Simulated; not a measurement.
# The self-interstitial N_i (4-fold void) in Si3N4 (P6_3/m) at charge 0

Aim: the structure, spin and electronic states of N_i (4-fold void) in Si3N4 (P6_3/m) with charge 0. The model is a cell of 126 host atoms with 1 N put in.

Calculated with an electronic-structure code; plane-wave PAW DFT, PBEsol; relaxation and single points of a defect supercell.

## 1. The starting structure

The cell holds 127 atoms: 54 Si and 73 N. Cell: a = 13.206 Å, b = 13.206 Å, c = 8.731 Å, α = 90.0°, β = 90.0°, γ = 120.0°. It derives from Si3N4 (space group P6_3/m). Nearest the centre at fractional (0.354, 0.639, 0.218): N127 at 0.00 Å, N25 at 2.21 Å, Si2 at 2.21 Å, N29 at 2.21 Å, N35 at 2.21 Å, N71 at 2.54 Å, Si5 at 2.58 Å, Si11 at 2.85 Å.

Known beforehand: the electronic dielectric constant, (4.29, 4.29, 4.37), and the static one, (8.29, 8.29, 8.25), from a response run on this crystal (DFPT, PBEsol) at that run's own cell.

The cell's shortest repeat is 8.7 Å.

The total moment is held at 1 μB.

## 2. Relaxing the atoms, PBEsol

Each atom starts 0.05 Å or so off its site in a random direction. Forces are taken at one point at (¼, ¼, ¼). The electron count is odd, so at least one spin is unpaired; this run locks the moment at 1 μB.

File q0_M1.relax/input.yaml:

```yaml
crystal:
  lattice:
    - [11.43668588, 6.60297367, 0.0]
    - [-11.43668588, 6.60297367, 0.0]
    - [0.0, 0.0, 8.73076733]
  atoms:
    - { symbol: Si, position: [0.01950046, 0.80655545, 0.25] }
    - { symbol: Si, position: [0.3528338, 0.47322211, 0.25] }
    - { symbol: Si, position: [0.68616713, 0.13988878, 0.25] }
    - { symbol: Si, position: [0.21294502, 0.01950046, 0.08333333] }
    - { symbol: Si, position: [0.54627835, 0.68616713, 0.08333333] }
    - { symbol: Si, position: [0.87961168, 0.3528338, 0.08333333] }
    - { symbol: Si, position: [0.13988878, 0.45372165, 0.08333333] }
    - { symbol: Si, position: [0.47322211, 0.12038832, 0.08333333] }
    - { symbol: Si, position: [0.80655545, 0.78705498, 0.08333333] }
    - { symbol: Si, position: [0.19344455, 0.21294502, 0.25] }
    - { symbol: Si, position: [0.52677789, 0.87961168, 0.25] }
    - { symbol: Si, position: [0.86011122, 0.54627835, 0.25] }
    - { symbol: Si, position: [0.12038832, 0.6471662, 0.25] }
    - { symbol: Si, position: [0.45372165, 0.31383287, 0.25] }
    - { symbol: Si, position: [0.78705498, 0.98049954, 0.25] }
    - { symbol: Si, position: [0.31383287, 0.86011122, 0.08333333] }
    - { symbol: Si, position: [0.6471662, 0.52677789, 0.08333333] }
    - { symbol: Si, position: [0.98049954, 0.19344455, 0.08333333] }
    - { symbol: "N", position: [0.0, 0.66666667, 0.25] }
    - { symbol: "N", position: [0.33333333, 0.33333333, 0.25] }
    - { symbol: "N", position: [0.66666667, 0.0, 0.25] }
    - { symbol: "N", position: [0.0, 0.33333333, 0.08333333] }
    - { symbol: "N", position: [0.33333333, 0.0, 0.08333333] }
    - { symbol: "N", position: [0.66666667, 0.66666667, 0.08333333] }
    - { symbol: "N", position: [0.21345843, 0.45653274, 0.25] }
    - { symbol: "N", position: [0.54679176, 0.12319941, 0.25] }
    - { symbol: "N", position: [0.8801251, 0.78986608, 0.25] }
    - { symbol: "N", position: [0.09025902, 0.8801251, 0.08333333] }
    - { symbol: "N", position: [0.42359235, 0.54679176, 0.08333333] }
    - { symbol: "N", position: [0.75692569, 0.21345843, 0.08333333] }
    - { symbol: "N", position: [0.12319941, 0.57640765, 0.08333333] }
    - { symbol: "N", position: [0.45653274, 0.24307431, 0.08333333] }
    - { symbol: "N", position: [0.78986608, 0.90974098, 0.08333333] }
    - { symbol: "N", position: [0.21013392, 0.09025902, 0.25] }
    - { symbol: "N", position: [0.54346726, 0.75692569, 0.25] }
    - { symbol: "N", position: [0.87680059, 0.42359235, 0.25] }
    - { symbol: "N", position: [0.1198749, 0.21013392, 0.08333333] }
    - { symbol: "N", position: [0.45320824, 0.87680059, 0.08333333] }
    - { symbol: "N", position: [0.78654157, 0.54346726, 0.08333333] }
    - { symbol: "N", position: [0.24307431, 0.78654157, 0.25] }
    - { symbol: "N", position: [0.57640765, 0.45320824, 0.25] }
    - { symbol: "N", position: [0.90974098, 0.1198749, 0.25] }
    - { symbol: Si, position: [0.01950046, 0.80655545, 0.58333333] }
    - { symbol: Si, position: [0.3528338, 0.47322211, 0.58333333] }
    - { symbol: Si, position: [0.68616713, 0.13988878, 0.58333333] }
    - { symbol: Si, position: [0.21294502, 0.01950046, 0.41666667] }
    - { symbol: Si, position: [0.54627835, 0.68616713, 0.41666667] }
    - { symbol: Si, position: [0.87961168, 0.3528338, 0.41666667] }
    - { symbol: Si, position: [0.13988878, 0.45372165, 0.41666667] }
    - { symbol: Si, position: [0.47322211, 0.12038832, 0.41666667] }
    - { symbol: Si, position: [0.80655545, 0.78705498, 0.41666667] }
    - { symbol: Si, position: [0.19344455, 0.21294502, 0.58333333] }
    - { symbol: Si, position: [0.52677789, 0.87961168, 0.58333333] }
    - { symbol: Si, position: [0.86011122, 0.54627835, 0.58333333] }
    - { symbol: Si, position: [0.12038832, 0.6471662, 0.58333333] }
    - { symbol: Si, position: [0.45372165, 0.31383287, 0.58333333] }
    - { symbol: Si, position: [0.78705498, 0.98049954, 0.58333333] }
    - { symbol: Si, position: [0.31383287, 0.86011122, 0.41666667] }
    - { symbol: Si, position: [0.6471662, 0.52677789, 0.41666667] }
    - { symbol: Si, position: [0.98049954, 0.19344455, 0.41666667] }
    - { symbol: "N", position: [0.0, 0.66666667, 0.58333333] }
    - { symbol: "N", position: [0.33333333, 0.33333333, 0.58333333] }
    - { symbol: "N", position: [0.66666667, 0.0, 0.58333333] }
    - { symbol: "N", position: [0.0, 0.33333333, 0.41666667] }
    - { symbol: "N", position: [0.33333333, 0.0, 0.41666667] }
    - { symbol: "N", position: [0.66666667, 0.66666667, 0.41666667] }
    - { symbol: "N", position: [0.21345843, 0.45653274, 0.58333333] }
    - { symbol: "N", position: [0.54679176, 0.12319941, 0.58333333] }
    - { symbol: "N", position: [0.8801251, 0.78986608, 0.58333333] }
    - { symbol: "N", position: [0.09025902, 0.8801251, 0.41666667] }
    - { symbol: "N", position: [0.42359235, 0.54679176, 0.41666667] }
    - { symbol: "N", position: [0.75692569, 0.21345843, 0.41666667] }
    - { symbol: "N", position: [0.12319941, 0.57640765, 0.41666667] }
    - { symbol: "N", position: [0.45653274, 0.24307431, 0.41666667] }
    - { symbol: "N", position: [0.78986608, 0.90974098, 0.41666667] }
    - { symbol: "N", position: [0.21013392, 0.09025902, 0.58333333] }
    - { symbol: "N", position: [0.54346726, 0.75692569, 0.58333333] }
    - { symbol: "N", position: [0.87680059, 0.42359235, 0.58333333] }
    - { symbol: "N", position: [0.1198749, 0.21013392, 0.41666667] }
    - { symbol: "N", position: [0.45320824, 0.87680059, 0.41666667] }
    - { symbol: "N", position: [0.78654157, 0.54346726, 0.41666667] }
    - { symbol: "N", position: [0.24307431, 0.78654157, 0.58333333] }
    - { symbol: "N", position: [0.57640765, 0.45320824, 0.58333333] }
    - { symbol: "N", position: [0.90974098, 0.1198749, 0.58333333] }
    - { symbol: Si, position: [0.01950046, 0.80655545, 0.91666667] }
    - { symbol: Si, position: [0.3528338, 0.47322211, 0.91666667] }
    - { symbol: Si, position: [0.68616713, 0.13988878, 0.91666667] }
    - { symbol: Si, position: [0.21294502, 0.01950046, 0.75] }
    - { symbol: Si, position: [0.54627835, 0.68616713, 0.75] }
    - { symbol: Si, position: [0.87961168, 0.3528338, 0.75] }
    - { symbol: Si, position: [0.13988878, 0.45372165, 0.75] }
    - { symbol: Si, position: [0.47322211, 0.12038832, 0.75] }
    - { symbol: Si, position: [0.80655545, 0.78705498, 0.75] }
    - { symbol: Si, position: [0.19344455, 0.21294502, 0.91666667] }
    - { symbol: Si, position: [0.52677789, 0.87961168, 0.91666667] }
    - { symbol: Si, position: [0.86011122, 0.54627835, 0.91666667] }
    - { symbol: Si, position: [0.12038832, 0.6471662, 0.91666667] }
    - { symbol: Si, position: [0.45372165, 0.31383287, 0.91666667] }
    - { symbol: Si, position: [0.78705498, 0.98049954, 0.91666667] }
    - { symbol: Si, position: [0.31383287, 0.86011122, 0.75] }
    - { symbol: Si, position: [0.6471662, 0.52677789, 0.75] }
    - { symbol: Si, position: [0.98049954, 0.19344455, 0.75] }
    - { symbol: "N", position: [0.0, 0.66666667, 0.91666667] }
    - { symbol: "N", position: [0.33333333, 0.33333333, 0.91666667] }
    - { symbol: "N", position: [0.66666667, 0.0, 0.91666667] }
    - { symbol: "N", position: [0.0, 0.33333333, 0.75] }
    - { symbol: "N", position: [0.33333333, 0.0, 0.75] }
    - { symbol: "N", position: [0.66666667, 0.66666667, 0.75] }
    - { symbol: "N", position: [0.21345843, 0.45653274, 0.91666667] }
    - { symbol: "N", position: [0.54679176, 0.12319941, 0.91666667] }
    - { symbol: "N", position: [0.8801251, 0.78986608, 0.91666667] }
    - { symbol: "N", position: [0.09025902, 0.8801251, 0.75] }
    - { symbol: "N", position: [0.42359235, 0.54679176, 0.75] }
    - { symbol: "N", position: [0.75692569, 0.21345843, 0.75] }
    - { symbol: "N", position: [0.12319941, 0.57640765, 0.75] }
    - { symbol: "N", position: [0.45653274, 0.24307431, 0.75] }
    - { symbol: "N", position: [0.78986608, 0.90974098, 0.75] }
    - { symbol: "N", position: [0.21013392, 0.09025902, 0.91666667] }
    - { symbol: "N", position: [0.54346726, 0.75692569, 0.91666667] }
    - { symbol: "N", position: [0.87680059, 0.42359235, 0.91666667] }
    - { symbol: "N", position: [0.1198749, 0.21013392, 0.75] }
    - { symbol: "N", position: [0.45320824, 0.87680059, 0.75] }
    - { symbol: "N", position: [0.78654157, 0.54346726, 0.75] }
    - { symbol: "N", position: [0.24307431, 0.78654157, 0.91666667] }
    - { symbol: "N", position: [0.57640765, 0.45320824, 0.91666667] }
    - { symbol: "N", position: [0.90974098, 0.1198749, 0.91666667] }
    - { symbol: "N", position: [0.353657, 0.639349, 0.218405] }
  host:
    repeats: [1, 1, 3]
    atoms:
      - { symbol: Si, position: [0.01950046, 0.80655545, 0.75] }
      - { symbol: Si, position: [0.3528338, 0.47322211, 0.75] }
      # ... 40 more atoms of the perfect host
basis:
  ecutwfc: 420
  xc_grid: 2
hamiltonian:
  xc: pbesol
  pseudopotentials: { kind: paw, paw: { folder: soft_1 }, xc_functional: pbe }
kpoints:
  mp_grid: { grid: [1, 1, 1], shift: [0.25, 0.25, 0.25] }
magnetization:
  spin_polarized: true
  initial_magnetization: 1
  spin_locking: { lock_magnetization: hard }
scf:
  occupations: { method: fixed }
  max_iter: 100
output:
  forces: true
  charged_corrections:
    epsilon: [4.29, 4.29, 4.37]
    static_epsilon: [8.29, 8.29, 8.25]
    defect_position: [0.353657, 0.639349, 0.218405]
relax:
  f_tol: 0.02
  max_steps: 80
  random_displacement: { amplitude: 0.05, seed: 7367 }
checkpoint:
  write: "../q0_M1.relax.run"
  compress: false
  write_wavefunctions: true
  write_every: 100000
```

Launch:

```bash
dft run input.yaml --threads 4 --pin off --max-ram 15073MiB --backend cpu --events-out ev --progress --plain --runs-dir out
```

Numbers of over 12 decimals in the logs are rounded to 6 here.

What it wrote:

```text
[... repeated set-up lines and file paths are left out, and long positions are rounded to six places ...]
Engine: dft, aarch64-unknown-linux-gnu
Pseudopotentials: kind: paw
Pseudopotential: Si, paw, valence charge 4, recommended cutoff 420 eV (normal), soft_1/Si.paw
Pseudopotential: N, paw, valence charge 5, recommended cutoff 420 eV (normal), soft_1/N.paw
Functional definition: PBEsol
  exchange = pbesol_x
  correlation = pbesol_c
Crystal: 127 atoms, lattice volume = 1318.628 Å³
Basis set: ecut = 420 eV, 25805 PW (Γ), exchange–correlation on 180×180×120 points (8 copies of the dense FFT grid, shifted against one another)
Bands: 418, of which v1, the nominal top of the filled ones, is band 291 counted from 1 (290 counted from 0)
Symmetry: 1 space group operations
k-points: 1
Non-local potential: Si, projectors of the file, l = 0: 2, l = 1: 2, l = 2: 1
Non-local potential: N, projectors of the file, l = 0: 2, l = 1: 2, l = 2: 1
PAW form: soft (Blöchl's): semilocal exchange-correlation on the pseudo side does not see the compensation charge
PAW frozen core: Si, regenerated for the run's functional, and the local potential with it (the file was generated under x = pbe(κ = 0.804, μ = 0.219515), c = pbe(β = 0.066725))
PAW frozen core: N, regenerated for the run's functional, and the local potential with it (the file was generated under x = pbe(κ = 0.804, μ = 0.219515), c = pbe(β = 0.066725))
PAW one-centre angular grid: Si, 110 points (default); XC on 64 Gauss nodes
PAW one-centre angular grid: N, 110 points (default); XC on 64 Gauss nodes
Initial density: superposition of atomic densities (chi_scale 0.1, normalization cell, long waves kept (reshape's long-wave potential 0.18 eV rms))
Starting moments: Σ|m| = 1 μB on 127 of 127 sites
Initial wavefunctions: pseudopotential atomic-orbital guess
Functional: x = pbesol(κ = 0.804, μ = 0.123457), c = pbesol(β = 0.046)
SCF iter   1: F=—  HF=-61427.627796 eV  |F-HF|=—  |Δ(HF+E_count)|=         —  Δρ=7.54e-2 (↑7.44e-2 ↓7.54e-2)  dr2=3.07e2  dr2_m=5.87e-1  M=1.000 μB ∫|m|=1.032 μB  β_m=0.30  ethr=3.10e-3  ⟨swp⟩=6.0  Hψ=3318  notcnv=0  defer=248
preconditioner: auto → Resta (q_TF=auto, 2.380 Å⁻¹)  ε∞=3.6  [insulator: Δε(μ)=0.570 eV  Ē_g=15.310 eV  n_scr=282 (ndim 8)  ℏωp=24.6 eV  f_vac=0.009  ε∞_Penn≈3.6]
spin=Collinear: Resta preconditioning applied to the charge; magnetization (m = ρ↑ − ρ↓) channel mixes plain (no charge-response kernel on spin).
SCF iter   2: F=—  HF=-61353.643389 eV  |F-HF|=—  |Δ(HF+E_count)|=    7.40e1  Δρ=3.86e-2 (↑3.84e-2 ↓3.86e-2)  dr2=7.73e1  dr2_m=3.31e-1  M=1.000 μB ∫|m|=1.037 μB  β_m=0.44  ethr=3.10e-3  ⟨swp⟩=3.0  Hψ=1439  notcnv=0  defer=249
SCF iter   3: F=—  HF=-61331.947382 eV  |F-HF|=—  |Δ(HF+E_count)|=    2.17e1  Δρ=1.43e-2 (↑1.43e-2 ↓1.43e-2)  dr2=5.37e0  dr2_m=5.50e-2  M=1.000 μB ∫|m|=1.084 μB  β_m=0.67  ethr=3.10e-3  ⟨swp⟩=3.0  Hψ=1421  notcnv=0  defer=249
SCF iter   4: F=—  HF=-61331.281098 eV  |F-HF|=—  |Δ(HF+E_count)|=   6.66e-1  Δρ=4.98e-3 (↑4.98e-3 ↓4.46e-3)  dr2=1.39e0  dr2_m=1.02e-2  M=1.000 μB ∫|m|=1.173 μB  β_m=0.56  ethr=9.25e-4  ⟨swp⟩=3.0  Hψ=1166  notcnv=0  defer=250
SCF iter   5: F=—  HF=-61331.082354 eV  |F-HF|=—  |Δ(HF+E_count)|=   1.99e-1  Δρ=1.29e-3 (↑9.93e-4 ↓1.29e-3)  dr2=7.81e-2  dr2_m=1.95e-3  M=1.000 μB ∫|m|=1.167 μB  β_m=0.74  ethr=2.39e-4  ⟨swp⟩=3.5  Hψ=1301  notcnv=0  defer=251
SCF iter   6: F=—  HF=-61331.106768 eV  |F-HF|=—  |Δ(HF+E_count)|=   2.44e-2  Δρ=9.97e-4 (↑9.97e-4 ↓6.04e-4)  dr2=1.58e-2  dr2_m=4.85e-3  M=1.000 μB ∫|m|=1.209 μB  β_m=0.87  ethr=1.34e-5  ⟨swp⟩=3.0  Hψ=1299  notcnv=0  defer=251
SCF iter   7: F=—  HF=-61331.127701 eV  |F-HF|=—  |Δ(HF+E_count)|=   2.09e-2  Δρ=1.41e-3 (↑8.43e-4 ↓1.41e-3)  dr2=1.48e-2  dr2_m=1.23e-2  M=1.000 μB ∫|m|=1.292 μB  β_m=0.93  ethr=2.71e-6  ⟨swp⟩=3.0  Hψ=1182  notcnv=0  defer=251
SCF iter   8: F=—  HF=-61331.151394 eV  |F-HF|=—  |Δ(HF+E_count)|=   2.37e-2  Δρ=1.77e-3 (↑1.77e-3 ↓1.40e-3)  dr2=1.09e-2  dr2_m=2.61e-2  M=1.000 μB ∫|m|=1.429 μB  β_m=0.94  ethr=2.55e-6  ⟨swp⟩=3.0  Hψ=1180  notcnv=0  defer=251
SCF iter   9: F=-61331.203550 eV  HF=-61331.212321 eV  |F-HF|=8.77e-3  |Δ(HF+E_count)|=   6.09e-2  Δρ=1.27e-3 (↑1.22e-3 ↓1.27e-3)  dr2=2.57e-2  dr2_m=5.80e-3  M=1.000 μB ∫|m|=1.693 μB  β_m=0.98  ethr=1.87e-6  ⟨swp⟩=4.5  Hψ=1840  notcnv=0  defer=251
SCF iter  10: F=-61331.200577 eV  HF=-61331.211201 eV  |F-HF|=1.06e-2  |Δ(HF+E_count)|=   1.12e-3  Δρ=5.97e-4 (↑5.97e-4 ↓5.39e-4)  dr2=1.32e-2  dr2_m=7.22e-4  M=1.000 μB ∫|m|=1.672 μB  β_m=0.86  ethr=1.87e-6  ⟨swp⟩=3.0  Hψ=1877  notcnv=0  defer=251
SCF iter  11: F=-61331.208364 eV  HF=-61331.208332 eV  |F-HF|=3.17e-5  |Δ(HF+E_count)|=   2.87e-3  Δρ=3.20e-4 (↑3.20e-4 ↓3.07e-4)  dr2=9.33e-4  dr2_m=8.12e-4  M=1.000 μB ∫|m|=1.669 μB  β_m=0.72  ethr=1.87e-6  ⟨swp⟩=3.0  Hψ=1176  notcnv=0  defer=251
SCF iter  12: F=-61331.209574 eV  HF=-61331.209586 eV  |F-HF|=1.13e-5  |Δ(HF+E_count)|=   1.25e-3  Δρ=1.09e-4 (↑1.09e-4 ↓7.39e-5)  dr2=1.19e-4  dr2_m=1.70e-5  M=1.000 μB ∫|m|=1.696 μB  β_m=0.86  ethr=1.61e-7  ⟨swp⟩=3.5  Hψ=1615  notcnv=0  defer=249
[...]
relax step   4: F+E_penalty+E_count = -61336.96208470 eV  Δ(F+E_penalty+E_count) = -3.166e-1 eV  max|allowed force component| = 1.169e0 eV/Å  Δτ_max = 0.1773 Å  (7 SCF iters, dr2 threshold 1.00e-4 eV, accepted)
relax step   5: F+E_penalty+E_count = -61337.11714323 eV  Δ(F+E_penalty+E_count) = -1.551e-1 eV  max|allowed force component| = 1.107e0 eV/Å  Δτ_max = 0.0706 Å  (6 SCF iters, dr2 threshold 1.00e-4 eV, accepted)
relax step   6: F+E_penalty+E_count = -61337.44776888 eV  Δ(F+E_penalty+E_count) = -3.306e-1 eV  max|allowed force component| = 1.142e0 eV/Å  Δτ_max = 0.1925 Å  (6 SCF iters, dr2 threshold 1.00e-4 eV, accepted)
relax step   7: F+E_penalty+E_count = -61337.47442567 eV  Δ(F+E_penalty+E_count) = -2.666e-2 eV  max|allowed force component| = 2.451e0 eV/Å  Δτ_max = 0.1914 Å  (6 SCF iters, dr2 threshold 1.00e-4 eV, accepted)
relax step   8: F+E_penalty+E_count = -61337.52809326 eV  Δ(F+E_penalty+E_count) = -5.367e-2 eV  max|allowed force component| = 8.458e-1 eV/Å  Δτ_max = 0.2000 Å  (6 SCF iters, dr2 threshold 1.00e-4 eV, accepted)
relax step   9: F+E_penalty+E_count = -61337.48657951 eV  Δ(F+E_penalty+E_count) = +4.151e-2 eV  max|allowed force component| = 8.503e-1 eV/Å  Δτ_max = 0.2000 Å  (6 SCF iters, dr2 threshold 8.51e-5 eV, rejected (line search))
relax step  10: F+E_penalty+E_count = -61337.61455237 eV  Δ(F+E_penalty+E_count) = -8.646e-2 eV  max|allowed force component| = 2.103e-1 eV/Å  Δτ_max = 0.1000 Å  (8 SCF iters, accepted)
relax step  11: F+E_penalty+E_count = -61337.62286849 eV  Δ(F+E_penalty+E_count) = -8.316e-3 eV  max|allowed force component| = 4.843e-2 eV/Å  Δτ_max = 0.0115 Å  (6 SCF iters, dr2 threshold 2.76e-6 eV, accepted)
relax step  12: F+E_penalty+E_count = -61337.62371642 eV  Δ(F+E_penalty+E_count) = -8.479e-4 eV  max|allowed force component| = 3.009e-2 eV/Å  Δτ_max = 0.0051 Å  (6 SCF iters, accepted)
[...]
relax step  13: F+E_penalty+E_count = -61337.62392479 eV  Δ(F+E_penalty+E_count) = -2.084e-4 eV  max|allowed force component| = 1.754e-2 eV/Å  Δτ_max = 0.0051 Å  (7 SCF iters, accepted)
NSCF: frozen V_eff on 1 k-points
the band table was solved once a step of the walk had ended and its energy, with any forces and stress, was formed, with the checks that follow a solve (4331 applications of the Hamiltonian). They found nothing against the state; [...]
SCF converged after 7 iterations
Stability checked in part: among states of this total moment the steps that led to this state did not find it unstable. No probe was made; neither looks for a lower state of another moment (fixed_total_moment; see scf.lower_state_search)
Magnetization: 1.0000 μB (291.0000 up, 290.0000 down)
Absolute magnetization: 1.1046 μB (∫|ρ↑−ρ↓|, with the PAW one-centre terms)
Spin contamination: 0.0034 ħ² per cell (⟨S²⟩ above its minimum at these occupations)
Per-site moments (μB) at R_I (Å): [(-5.669437724529236e-6, 0.714403), (-0.00336649, 0.723124), (-4.773231766093084e-5, 0.716503), [... 124 left out ...]
Free energy (F): -61337.623925 eV
Harris-Foulkes:  -61337.623925 eV  (|F-HF|=7.13e-10)
Internal energy: -61337.623925 eV  (E = F + TS)
E sigma→0 (E₀):  -61337.623925 eV
Fermi energy:    8.549901 (↑ 8.255868, ↓ 8.549901) eV
--- Per-component energies (eV) ---
  E_band       = 522.283298
  E_kinetic    = 12077.425234
  E_local      = -18237.878011  (includes V_loc(G=0)·N_el)
  E_nonlocal   = 3708.159100
  E_hartree    = 6398.947213
  E_xc         = -7432.478288
  E_vxc        = -8206.156213  (∫ρ·V_xc dr)
  E_paw        = -35917.158273  (= ΣΔE_a)
  E_vpaw       = -1617.226813  (= ΣTr[D̂ρ^β])
  E_aug_tail   = 0.065415  (compensation charges beyond the density's cutoff)
  E_ewald      = -21938.461807
  E_core_change = 3.755491  (= ΣΔE_core)
  E_smearing   = -0.000000  (= −TS)
  E_closure    = 0.000000  (closes the sum)
  Σ components = -61337.623925   (vs F -61337.623925, Δ=0.00e0)
--- Forces (eV/Å), atoms counted from 1 ---
  atom   1  Si     0.00078514    -0.00022759    -0.00157585
  atom   2  Si     0.01503343    -0.01189989    -0.00481122
  [... 2 atoms left out ...]
  atom   5  Si    -0.00122966     0.00541710    -0.00068578
  [... 1 atom left out ...]
  atom   7  Si     0.00309560     0.00573020     0.00251787
  [... 3 atoms left out ...]
  atom  11  Si     0.00018700    -0.00406921    -0.00182331
  [... 13 atoms left out ...]
  atom  25  N     -0.00150120    -0.00428432    -0.00012615
  [... 3 atoms left out ...]
  atom  29  N     -0.00189293    -0.00458959     0.00112144
  [... 5 atoms left out ...]
  atom  35  N      0.00405982     0.00509153    -0.00054528
  [... 11 atoms left out ...]
  atom  47  Si     0.00895642     0.00106662     0.00302641
  [... 23 atoms left out ...]
  atom  71  N      0.00919144     0.00075449     0.00591390
  [... 55 atoms left out ...]
  atom 127  N     -0.01754118     0.00254534     0.00073552
  max |Σ_I F_I| component: 2.84e-5 eV/Å
--- Band table (eV) ---
  k-point 0 ↑: bands = ["-11.0739", "-9.7309", "-9.5895", "-9.5217", [... 410 left out ...] "17.2191", "17.2329", "17.2718", "17.2825"]
  k-point 0 ↓: bands = ["-10.8094", "-9.7245", "-9.5883", "-9.5099", [... 410 left out ...] "17.2234", "17.2405", "17.2744", "17.2906"]
--- Relaxed structure (13 steps of the walk, 12 accepted, 0 SCFs on fresh bases) ---
  F+E_penalty+E_count = -61337.62392479 eV   max|allowed force component| = 1.754e-2 eV/Å
  atoms:
    - { symbol: Si, position: [0.021628, 0.806966, 0.249525] }
    - { symbol: Si, position: [0.357234, 0.496632, 0.249490] }
    [... 2 atoms left out ...]
    - { symbol: Si, position: [0.548389, 0.681368, 0.072122] }
    [... 1 atom left out ...]
    - { symbol: Si, position: [0.138419, 0.452312, 0.082888] }
    [... 3 atoms left out ...]
    - { symbol: Si, position: [0.522073, 0.880694, 0.249544] }
    [... 13 atoms left out ...]
    - { symbol: N, position: [0.207407, 0.449739, 0.249481] }
    [... 3 atoms left out ...]
    - { symbol: N, position: [0.431707, 0.542031, 0.072484] }
    [... 5 atoms left out ...]
    - { symbol: N, position: [0.517278, 0.737501, 0.249506] }
    [... 11 atoms left out ...]
    - { symbol: Si, position: [0.548374, 0.681420, 0.426896] }
    [... 23 atoms left out ...]
    - { symbol: N, position: [0.431624, 0.542116, 0.426513] }
    [... 55 atoms left out ...]
    - { symbol: N, position: [0.387814, 0.660366, 0.249549] }
```

Run time: 18 min. Hardware: 4 threads of Arm Neoverse V2, shared host; peak memory 5.6 GiB; 61 min of CPU time.

[end of part 1 of 2]

[Logs are printed without paths, hosts, clocks, repeated set-up lines and the standing remarks that a program may print on its own settings, such as how far it seeks lower states.]

[Hosts, paths, dates, database ids (printed as entryN), source tags and the programs' standing remarks are cut or masked in the printed files.]

[A defect's name tells the site on which it was built; relaxed atoms can leave that site.]

[For some hosts the program warned that the k-mesh of the response run may be too coarse for force constants and the static dielectric constant; such warnings are not shown here.]
